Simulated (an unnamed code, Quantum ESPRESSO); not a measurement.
System: InAs, space group Fm-3m.

```
In As
1.0
    -2.80080    0.00000    2.80080
     0.00000    2.80080    2.80080
    -2.80080    2.80080    0.00000
In As
1 1
Direct
  0.50000 0.50000 0.50000
  0.00000 0.00000 0.00000
```

Level of theory: DFT LDA, scalar-relativistic, plane waves, PseudoDojo stringent norm-conserving pseudopotentials, in Quantum ESPRESSO 7.5. Settings: cutoff 100 Ry, 12×12×12 k-mesh, Marzari-Vanderbilt occupations, smearing width 0.02 Ry, acoustic sum rule “simple”.

Unit eigenvectors of the mass-weighted matrix after the sum rule; no LO-TO term.

Question: What does the calculation give for the vibrational modes at Γ?

2 atoms give 6 modes, of which three are translations at zero and 3 are optical. In the optical mode the centre of mass rests, so As takes the share M(In)/(M(As) + M(In)) = 61 % of the kinetic energy. The highest mode in this list at Γ, 126.8 cm⁻¹, has its largest share on As (61 % of the kinetic energy).

The modes at Γ (shares of kinetic energy by element, %):

| mode | frequency (cm⁻¹) | symmetry | In % | As % |
| --- | --- | --- | --- | --- |
| 1 | 0.0 | acoustic | 61 | 39 |
| 2 | 0.0 | acoustic | 61 | 39 |
| 3 | 0.0 | acoustic | 61 | 39 |
| 4 | 126.8 | T1u | 39 | 61 |
| 5 | 126.8 | T1u | 39 | 61 |
| 6 | 126.8 | T1u | 39 | 61 |

Displacements in mode 4 (126.8 cm⁻¹), the largest set to 1:
```
In1  0.00 -0.65  0.00
As2  0.00  1.00  0.00
```

Measured cost of this study's runs, whether or not they are used above (LDA, InAs, 2 atoms, k-mesh 12×12×12, cutoff 100 Ry), on shared hosts:

| program | run | hardware | wall time |
| --- | --- | --- | --- |
| Quantum ESPRESSO's pw.x | SCF | 4 MPI ranks of Arm Neoverse V2 | 36 s |
| Quantum ESPRESSO's ph.x | phonons by linear response | 4 MPI ranks of Arm Neoverse V2 | 12 min |
| Quantum ESPRESSO's dynmat.x | zone-centre modes, IR and Raman | 1 thread of Arm Neoverse V2 | 0.51 s |

Each time is that of one step. Some steps read the files of earlier runs, which need not all be listed here.

[Host names and launcher messages were left out of these logs when they were recorded.]

[Logs are printed without paths, hosts, clocks, repeated set-up lines and the standing remarks that a program may print on its own settings, such as how far it seeks lower states.]

[Hosts, paths, dates, database ids (printed as entryN), source tags and the programs' standing remarks are cut or masked in the printed files.]
